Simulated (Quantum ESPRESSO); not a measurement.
# GaN under biaxial strain, [111] free, part 2 of 3

How do the gap, the valleys and the masses of GaN change in a film strained to its substrate, grown along [111]? The cell was relaxed beforehand at this level; its volume lies 2.9 % over that of the starting entry.

Quantum ESPRESSO 7.5; DFT PBE, scalar-relativistic, plane waves, PseudoDojo norm-conserving pseudopotentials, table sr-pbe-0.4.1-standard.

So far, gap (eV): step 4 (band edges, strain +0 %) 1.57; step 6 (strain -0.005) 1.61; step 8 (strain 0.005) 1.49.

## Step 9: Cell, strain -1 %

The cell differs from the one that the last finished run ended in (α 60.3 → 59.4°, β 60.3 → 59.4°, γ 60.3 → 59.4°; other edges change by under 0.2 %).

relax.in reads:

```
&control
   calculation = 'relax'
   prefix = 'x'
   outdir = './tmp'
   pseudo_dir = './pseudo'
   tprnfor = .true.
   tstress = .true.
   forc_conv_thr = 1.5d-04
   etot_conv_thr = 1.0d-06
   nstep = 40
/
&system
   ibrav = 0
   nat = 2
   ntyp = 2
   ecutwfc = 84.0
   occupations = 'smearing'
   smearing = 'gaussian'
   degauss = 0.001
/
&electrons
   conv_thr = 1.0d-10
   mixing_beta = 0.7
   electron_maxstep = 100
/
&ions
/
ATOMIC_SPECIES
 Ga     69.7230  Ga.upf
 N      14.0070  N.upf
CELL_PARAMETERS angstrom
     0.021667563    2.273655688    2.273655688
     2.273655688    0.021667563    2.273655688
     2.273655688    2.273655688    0.021667563
ATOMIC_POSITIONS crystal
 Ga     0.000000000   0.000000000   0.000000000
 N      0.250000000   0.250000000   0.250000000
K_POINTS automatic
 8 8 8 0 0 0
```

Launch:

```console
$ OMP_NUM_THREADS=1 mpirun -n 4 pw.x -nk 4 -in relax.in > relax.out
```

Log:

```text
[banner, memory and clock lines left out]
Program PWSCF v.7.5

     Message from routine setup:
     using ibrav=0 with symmetry is DISCOURAGED, use correct ibrav instead

     G-vector sticks info

     bravais-lattice index     =            0
     lattice parameter (alat)  =       6.0764  a.u.
     unit-cell volume          =     156.3680 (a.u.)^3
     number of atoms/cell      =            2
     number of atomic types    =            2
[...]
bfgs converged in   4 scf cycles and   3 bfgs steps
     (criteria: energy <  1.0E-06 Ry, force <  1.5E-04 Ry/Bohr)

     End of BFGS Geometry Optimization

     Final energy             =    -173.7600928768 Ry

     File ./tmp/x.bfgs deleted, as requested
Begin final coordinates

ATOMIC_POSITIONS (crystal)
Ga               0.0006843123        0.0006843123        0.0006843123
N                0.2493156877        0.2493156877        0.2493156877
End final coordinates

     XML data file, charge density, pseudopotentials, collected wavefunctions
[key lines of the parts left out:]
!    total energy              =    -173.76009288 Ry
the Fermi energy is    11.2580 ev
convergence has been achieved in   4 iterations
```

Wall time 18 s (4 MPI ranks of Arm Neoverse V2, shared host); peak memory 0.19 GiB; 71 s of CPU time.

The steps of the relaxation:

```csv
step,energy less that of the first step (eV),largest force (eV/Å)
1,0.0000,0.1248
2,-0.0005,0.0667
3,-0.0007,0.0011
4,-0.0007,0.0006
```

The relaxed structure:

```
CELL_PARAMETERS angstrom
0.02167 2.27366 2.27366
2.27366 0.02167 2.27366
2.27366 2.27366 0.02167
ATOMIC_POSITIONS crystal
Ga 0.00068 0.00068 0.00068
N 0.24932 0.24932 0.24932
```

With a free strain of +0.43 %, built into this cell, the stress on the free axis is gone.

## Step 10: Band edges, strain -1 %

bands.in reads:

```
&control
  verbosity = 'high'
   calculation = 'bands'
   prefix = 'x'
   outdir = './tmp'
   pseudo_dir = './pseudo'
/
&system
  nbnd = 17
   ibrav = 0
   nat = 2
   ntyp = 2
   ecutwfc = 84.0
   occupations = 'smearing'
   smearing = 'gaussian'
   degauss = 0.001
/
&electrons
  diago_full_acc = .true.
  diago_thr_init = 1.0d-9
   conv_thr = 1.0d-10
   mixing_beta = 0.7
   electron_maxstep = 100
/
ATOMIC_SPECIES
 Ga     69.7230  Ga.upf
 N      14.0070  N.upf
CELL_PARAMETERS angstrom
     0.021667563    2.273655688    2.273655688
     2.273655688    0.021667563    2.273655688
     2.273655688    2.273655688    0.021667563
ATOMIC_POSITIONS crystal
 Ga     0.000684312   0.000684312   0.000684312
 N      0.249315688   0.249315688   0.249315688
K_POINTS crystal
 106
   0.000000000  0.000000000  0.000000000 1
   0.000027588  0.002894908  0.002894908 1
   0.002894908  0.000027588  0.002894908 1
   0.002894908  0.002894908  0.000027588 1
   0.002066517  0.002066517  0.004094019 1
  -0.002027502  0.002027502  0.000000000 1
   0.002066517  0.004094019  0.002066517 1
  -0.002027502  0.000000000  0.002027502 1
      [... 98 more points cut here ...]
```

Launch:

```console
$ OMP_NUM_THREADS=1 mpirun -n 4 pw.x -nk 4 -in bands.in > bands.out
```

Log:

```text
[banner, memory and clock lines left out]
Program PWSCF v.7.5

     Atomic positions and unit cell read from directory:
     ./tmp/x.save/

     Message from routine setup:
     using ibrav=0 with symmetry is DISCOURAGED, use correct ibrav instead

     G-vector sticks info

     bravais-lattice index     =            0
     lattice parameter (alat)  =       6.0764  a.u.
     unit-cell volume          =     156.3680 (a.u.)^3
     number of atoms/cell      =            2
     number of atomic types    =            2
     number of electrons       =        18.00
[...]
k = 0.0041 0.0000 0.0000 (  2039 PWs)   bands (ev):

    -5.4087  -3.1634  -3.1595  -3.1595  -2.8664  -2.8663  10.3310  10.4235
[...]
29.1929

          k = 0.0000 0.0041 0.0000 (  2039 PWs)   bands (ev):

[...]
29.1929

          k = 0.0000 0.0000 0.0041 (  2039 PWs)   bands (ev):

[...]
29.1929

     [... levels at further points cut ...]
          k = 0.0089-0.0089-0.0089 (  2041 PWs)   bands (ev):

    -5.4071  -3.1631  -3.1593  -3.1590  -2.8664  -2.8664  10.3266  10.4023
    10.4230  12.0882  20.4674  20.7677  20.7790  27.8421  28.9996  29.1282
    29.1736

     XML data file, pseudopotentials, collected wavefunctions
```

Elapsed: 7.8 s, on 4 MPI ranks; peak memory 0.19 GiB.

Principal masses from central differences at 0.008 and 0.03 1/Å; none where several bands meet, where no mass tensor could be fitted or where the gap at the point is too small for a parabola; 0.04 and 0.08 1/Å away from Γ, extrapolated to zero step, since the plane-wave count jumps with k. Band extrema:

```
      band  point  k1  k2  k3  valleys in the zone  degeneracy  E - E_VBM (eV)  direct gap there (eV)  m1 (m_e)  m2 (m_e)  m3 (m_e)  DOS mass of one valley (m_e)  conductivity mass (m_e)  non-parabolicity (1/eV)
conduction      Γ   0   0   0                    1           1           1.641                  1.641     0.148     0.153     0.153                         0.152                    0.152                        -
   valence      Γ   0   0   0                    1           2               0                  1.641         -         -         -                             -                        -                        -
```

The gap is 1.641 eV, +67 meV against the first member of the series.

## Step 11: Cell, strain +1 %

The cell differs from the one that the last finished run ended in (α 59.4 → 60.6°, β 59.4 → 60.6°, γ 59.4 → 60.6°; other edges change by under 0.2 %).

Edit relax.in of step 9 so:

```diff
@@ -31,5 +31,5 @@
 CELL_PARAMETERS angstrom
-     0.021667563    2.273655688    2.273655688
-     2.273655688    0.021667563    2.273655688
-     2.273655688    2.273655688    0.021667563
+    -0.021347084    2.276135751    2.276135751
+     2.276135751   -0.021347084    2.276135751
+     2.276135751    2.276135751   -0.021347084
 ATOMIC_POSITIONS crystal
```

Launch:

```console
$ OMP_NUM_THREADS=1 mpirun -n 4 pw.x -nk 4 -in relax.in > relax.out
```

Log:

```text
[banner, memory and clock lines left out]
Program PWSCF v.7.5

     Message from routine setup:
     using ibrav=0 with symmetry is DISCOURAGED, use correct ibrav instead

     G-vector sticks info

     bravais-lattice index     =            0
     lattice parameter (alat)  =       6.0831  a.u.
     unit-cell volume          =     161.3942 (a.u.)^3
     number of atoms/cell      =            2
     number of atomic types    =            2
[...]
bfgs converged in   4 scf cycles and   3 bfgs steps
     (criteria: energy <  1.0E-06 Ry, force <  1.5E-04 Ry/Bohr)

     End of BFGS Geometry Optimization

     Final energy             =    -173.7601225413 Ry

     File ./tmp/x.bfgs deleted, as requested
Begin final coordinates

ATOMIC_POSITIONS (crystal)
Ga              -0.0006209374       -0.0006209374       -0.0006209374
N                0.2506209374        0.2506209374        0.2506209374
End final coordinates

     XML data file, charge density, pseudopotentials, collected wavefunctions
[key lines of the parts left out:]
!    total energy              =    -173.76012254 Ry
the Fermi energy is    10.6833 ev
convergence has been achieved in   4 iterations
```

Run time: 18 s. Hardware: 4 MPI ranks; peak memory 0.19 GiB.

With a free strain of -0.41 %, built into this cell, the stress on the free axis is gone.

## Step 12: Band edges, strain +1 %

bands.in reads:

```
&control
  verbosity = 'high'
   calculation = 'bands'
   prefix = 'x'
   outdir = './tmp'
   pseudo_dir = './pseudo'
/
&system
  nbnd = 17
   ibrav = 0
   nat = 2
   ntyp = 2
   ecutwfc = 84.0
   occupations = 'smearing'
   smearing = 'gaussian'
   degauss = 0.001
/
&electrons
  diago_full_acc = .true.
  diago_thr_init = 1.0d-9
   conv_thr = 1.0d-10
   mixing_beta = 0.7
   electron_maxstep = 100
/
ATOMIC_SPECIES
 Ga     69.7230  Ga.upf
 N      14.0070  N.upf
CELL_PARAMETERS angstrom
    -0.021347084    2.276135751    2.276135751
     2.276135751   -0.021347084    2.276135751
     2.276135751    2.276135751   -0.021347084
ATOMIC_POSITIONS crystal
 Ga    -0.000620937  -0.000620937  -0.000620937
 N      0.250620937   0.250620937   0.250620937
K_POINTS crystal
 106
   0.000000000  0.000000000  0.000000000 1
  -0.000027180  0.002898066  0.002898066 1
   0.002898066 -0.000027180  0.002898066 1
   0.002898066  0.002898066 -0.000027180 1
   0.002030023  0.002030023  0.004098484 1
  -0.002068461  0.002068461  0.000000000 1
   0.002030023  0.004098484  0.002030023 1
  -0.002068461  0.000000000  0.002068461 1
      [... 98 more points cut here ...]
```

Launch:

```console
$ OMP_NUM_THREADS=1 mpirun -n 4 pw.x -nk 4 -in bands.in > bands.out
```

Log:

```text
[banner, memory and clock lines left out]
Program PWSCF v.7.5

     Atomic positions and unit cell read from directory:
     ./tmp/x.save/

     Message from routine setup:
     using ibrav=0 with symmetry is DISCOURAGED, use correct ibrav instead

     G-vector sticks info

     bravais-lattice index     =            0
     lattice parameter (alat)  =       6.0831  a.u.
     unit-cell volume          =     161.3942 (a.u.)^3
     number of atoms/cell      =            2
     number of atomic types    =            2
     number of electrons       =        18.00
[...]
k = 0.0041-0.0000-0.0000 (  2085 PWs)   bands (ev):

    -5.6452  -3.6307  -3.6307  -3.6278  -3.3642  -3.3642   9.8713   9.8723
[...]
28.5197

          k =-0.0000 0.0041-0.0000 (  2085 PWs)   bands (ev):

[...]
28.5197

          k =-0.0000-0.0000 0.0041 (  2085 PWs)   bands (ev):

[...]
28.5197

     [... levels at further points cut ...]
          k = 0.0089-0.0089-0.0089 (  2091 PWs)   bands (ev):

    -5.6437  -3.6305  -3.6301  -3.6276  -3.3642  -3.3642   9.8463   9.8709
     9.9485  11.3913  19.8653  19.8761  20.1809  26.9264  28.2958  28.3341
    28.4617

     XML data file, pseudopotentials, collected wavefunctions
```

The job ended after 8 s (4 MPI ranks; peak memory 0.19 GiB).

Principal masses from central differences at 0.008 and 0.03 1/Å; none where several bands meet, where no mass tensor could be fitted or where the gap at the point is too small for a parabola; 0.04 and 0.08 1/Å away from Γ, extrapolated to zero step, since the plane-wave count jumps with k. Band extrema:

| band | point | k1 | k2 | k3 | valleys in the zone | degeneracy | E - E_VBM (eV) | direct gap there (eV) | m1 (m_e) | m2 (m_e) | m3 (m_e) | DOS mass of one valley (m_e) | conductivity mass (m_e) | non-parabolicity (1/eV) |
| --- | --- | --- | --- | --- | --- | --- | --- | --- | --- | --- | --- | --- | --- | --- |
| conduction | Γ | 0 | 0 | 0 | 1 | 1 | 1.414 | 1.414 | 0.134 | 0.134 | 0.138 | 0.135 | 0.135 | - |
| valence | Γ | 0 | 0 | 0 | 1 | 1 | 0 | 1.414 | 0.121 | 2.38 | 2.38 | 0.881 | 0.33 | - |

The gap is 1.414 eV, -161 meV against the first member of the series.

## Step 13: Cell, strain -1.5 %

The cell differs from the one that the last finished run ended in (α 60.6 → 59.1°, β 60.6 → 59.1°, γ 60.6 → 59.1°; other edges change by under 0.2 %).

Edit relax.in of step 11 so:

```diff
@@ -31,5 +31,5 @@
 CELL_PARAMETERS angstrom
-    -0.021347084    2.276135751    2.276135751
-     2.276135751   -0.021347084    2.276135751
-     2.276135751    2.276135751   -0.021347084
+     0.032584506    2.273198954    2.273198954
+     2.273198954    0.032584506    2.273198954
+     2.273198954    2.273198954    0.032584506
 ATOMIC_POSITIONS crystal
```

Launch:

```console
$ OMP_NUM_THREADS=1 mpirun -n 4 pw.x -nk 4 -in relax.in > relax.out
```

Log:

```text
[banner, memory and clock lines left out]
Program PWSCF v.7.5

     Message from routine setup:
     using ibrav=0 with symmetry is DISCOURAGED, use correct ibrav instead

     G-vector sticks info

     bravais-lattice index     =            0
     lattice parameter (alat)  =       6.0754  a.u.
     unit-cell volume          =     155.1314 (a.u.)^3
     number of atoms/cell      =            2
     number of atomic types    =            2
[...]
bfgs converged in   4 scf cycles and   3 bfgs steps
     (criteria: energy <  1.0E-06 Ry, force <  1.5E-04 Ry/Bohr)

     End of BFGS Geometry Optimization

     Final energy             =    -173.7595146733 Ry

     File ./tmp/x.bfgs deleted, as requested
Begin final coordinates

ATOMIC_POSITIONS (crystal)
Ga               0.0010548984        0.0010548984        0.0010548984
N                0.2489451016        0.2489451016        0.2489451016
End final coordinates

     XML data file, charge density, pseudopotentials, collected wavefunctions
[key lines of the parts left out:]
!    total energy              =    -173.75951467 Ry
the Fermi energy is    11.3985 ev
convergence has been achieved in   5 iterations
```

Wall time 18 s (4 MPI ranks); peak memory 0.19 GiB.

With a free strain of +0.65 %, built into this cell, the stress on the free axis is gone.

## Step 14: Band edges, strain -1.5 %

bands.in reads:

```
&control
  verbosity = 'high'
   calculation = 'bands'
   prefix = 'x'
   outdir = './tmp'
   pseudo_dir = './pseudo'
/
&system
  nbnd = 17
   ibrav = 0
   nat = 2
   ntyp = 2
   ecutwfc = 84.0
   occupations = 'smearing'
   smearing = 'gaussian'
   degauss = 0.001
/
&electrons
  diago_full_acc = .true.
  diago_thr_init = 1.0d-9
   conv_thr = 1.0d-10
   mixing_beta = 0.7
   electron_maxstep = 100
/
ATOMIC_SPECIES
 Ga     69.7230  Ga.upf
 N      14.0070  N.upf
CELL_PARAMETERS angstrom
     0.032584506    2.273198954    2.273198954
     2.273198954    0.032584506    2.273198954
     2.273198954    2.273198954    0.032584506
ATOMIC_POSITIONS crystal
 Ga     0.001054898   0.001054898   0.001054898
 N      0.248945102   0.248945102   0.248945102
K_POINTS crystal
 106
   0.000000000  0.000000000  0.000000000 1
   0.000041488  0.002894327  0.002894327 1
   0.002894327  0.000041488  0.002894327 1
   0.002894327  0.002894327  0.000041488 1
   0.002075934  0.002075934  0.004093196 1
  -0.002017262  0.002017262  0.000000000 1
   0.002075934  0.004093196  0.002075934 1
  -0.002017262  0.000000000  0.002017262 1
      [... 98 more points cut here ...]
```

Launch:

```console
$ OMP_NUM_THREADS=1 mpirun -n 4 pw.x -nk 4 -in bands.in > bands.out
```

Log:

```text
[banner, memory and clock lines left out]
Program PWSCF v.7.5

     Atomic positions and unit cell read from directory:
     ./tmp/x.save/

     Message from routine setup:
     using ibrav=0 with symmetry is DISCOURAGED, use correct ibrav instead

     G-vector sticks info

     bravais-lattice index     =            0
     lattice parameter (alat)  =       6.0754  a.u.
     unit-cell volume          =     155.1314 (a.u.)^3
     number of atoms/cell      =            2
     number of atomic types    =            2
     number of electrons       =        18.00
[...]
k = 0.0041 0.0000 0.0000 (  2017 PWs)   bands (ev):

    -5.3480  -3.0468  -3.0404  -3.0404  -2.7406  -2.7405  10.4234  10.5678
[...]
29.4061

          k = 0.0000 0.0041 0.0000 (  2017 PWs)   bands (ev):

[...]
29.4061

          k = 0.0000 0.0000 0.0041 (  2017 PWs)   bands (ev):

[...]
29.4061

     [... levels at further points cut ...]
          k = 0.0089-0.0089-0.0089 (  2019 PWs)   bands (ev):

    -5.3464  -3.0466  -3.0402  -3.0399  -2.7406  -2.7406  10.4194  10.5467
    10.5672  12.2591  20.5463  21.0016  21.0131  28.0599  29.1609  29.3405
    29.3866

     XML data file, pseudopotentials, collected wavefunctions
```

It took 7.8 s on 4 MPI ranks; peak memory 0.19 GiB.

Principal masses from central differences at 0.008 and 0.03 1/Å; none where several bands meet, where no mass tensor could be fitted or where the gap at the point is too small for a parabola; 0.04 and 0.08 1/Å away from Γ, extrapolated to zero step, since the plane-wave count jumps with k. Band extrema:

```csv
band,point,k1,k2,k3,valleys in the zone,degeneracy,E - E_VBM (eV),direct gap there (eV),m1 (m_e),m2 (m_e),m3 (m_e),DOS mass of one valley (m_e),conductivity mass (m_e),non-parabolicity (1/eV)
conduction,Γ,0,0,0,1,1,1.669,1.669,0.149,0.158,0.158,0.155,0.155,-
valence,Γ,0,0,0,1,2,0,1.669,-,-,-,-,-,-
```

The gap is 1.669 eV, +94 meV against the first member of the series.

## Step 15: Cell, strain +1.5 %

The cell differs from the one that the last finished run ended in (α 59.1 → 60.9°, β 59.1 → 60.9°, γ 59.1 → 60.9°; other edges change by under 0.2 %).

Edit relax.in of step 13 so:

```diff
@@ -31,5 +31,5 @@
 CELL_PARAMETERS angstrom
-     0.032584506    2.273198954    2.273198954
-     2.273198954    0.032584506    2.273198954
-     2.273198954    2.273198954    0.032584506
+    -0.031992230    2.276864283    2.276864283
+     2.276864283   -0.031992230    2.276864283
+     2.276864283    2.276864283   -0.031992230
 ATOMIC_POSITIONS crystal
```

Launch:

```console
$ OMP_NUM_THREADS=1 mpirun -n 4 pw.x -nk 4 -in relax.in > relax.out
```

Log:

```text
[banner, memory and clock lines left out]
Program PWSCF v.7.5

     Message from routine setup:
     using ibrav=0 with symmetry is DISCOURAGED, use correct ibrav instead

     G-vector sticks info

     bravais-lattice index     =            0
     lattice parameter (alat)  =       6.0852  a.u.
     unit-cell volume          =     162.6656 (a.u.)^3
     number of atoms/cell      =            2
     number of atomic types    =            2
[...]
bfgs converged in   4 scf cycles and   3 bfgs steps
     (criteria: energy <  1.0E-06 Ry, force <  1.5E-04 Ry/Bohr)

     End of BFGS Geometry Optimization

     Final energy             =    -173.7595961710 Ry

     File ./tmp/x.bfgs deleted, as requested
Begin final coordinates

ATOMIC_POSITIONS (crystal)
Ga              -0.0009095144       -0.0009095144       -0.0009095144
N                0.2509095144        0.2509095144        0.2509095144
End final coordinates

     XML data file, charge density, pseudopotentials, collected wavefunctions
[key lines of the parts left out:]
!    total energy              =    -173.75959617 Ry
the Fermi energy is    10.5315 ev
convergence has been achieved in   5 iterations
```

Elapsed: 19 s, on 4 MPI ranks; peak memory 0.19 GiB.

With a free strain of -0.61 %, built into this cell, the stress on the free axis is gone.

(Continued in part 3 of 3.)

[Launcher and loader lines and one remark on files are left out of these logs.]

[Logs are printed without paths, hosts, clocks, repeated set-up lines and the standing remarks that a program may print on its own settings, such as how far it seeks lower states.]

[Hosts, paths, dates, database ids (printed as entryN), source tags and the programs' standing remarks are cut or masked in the printed files.]
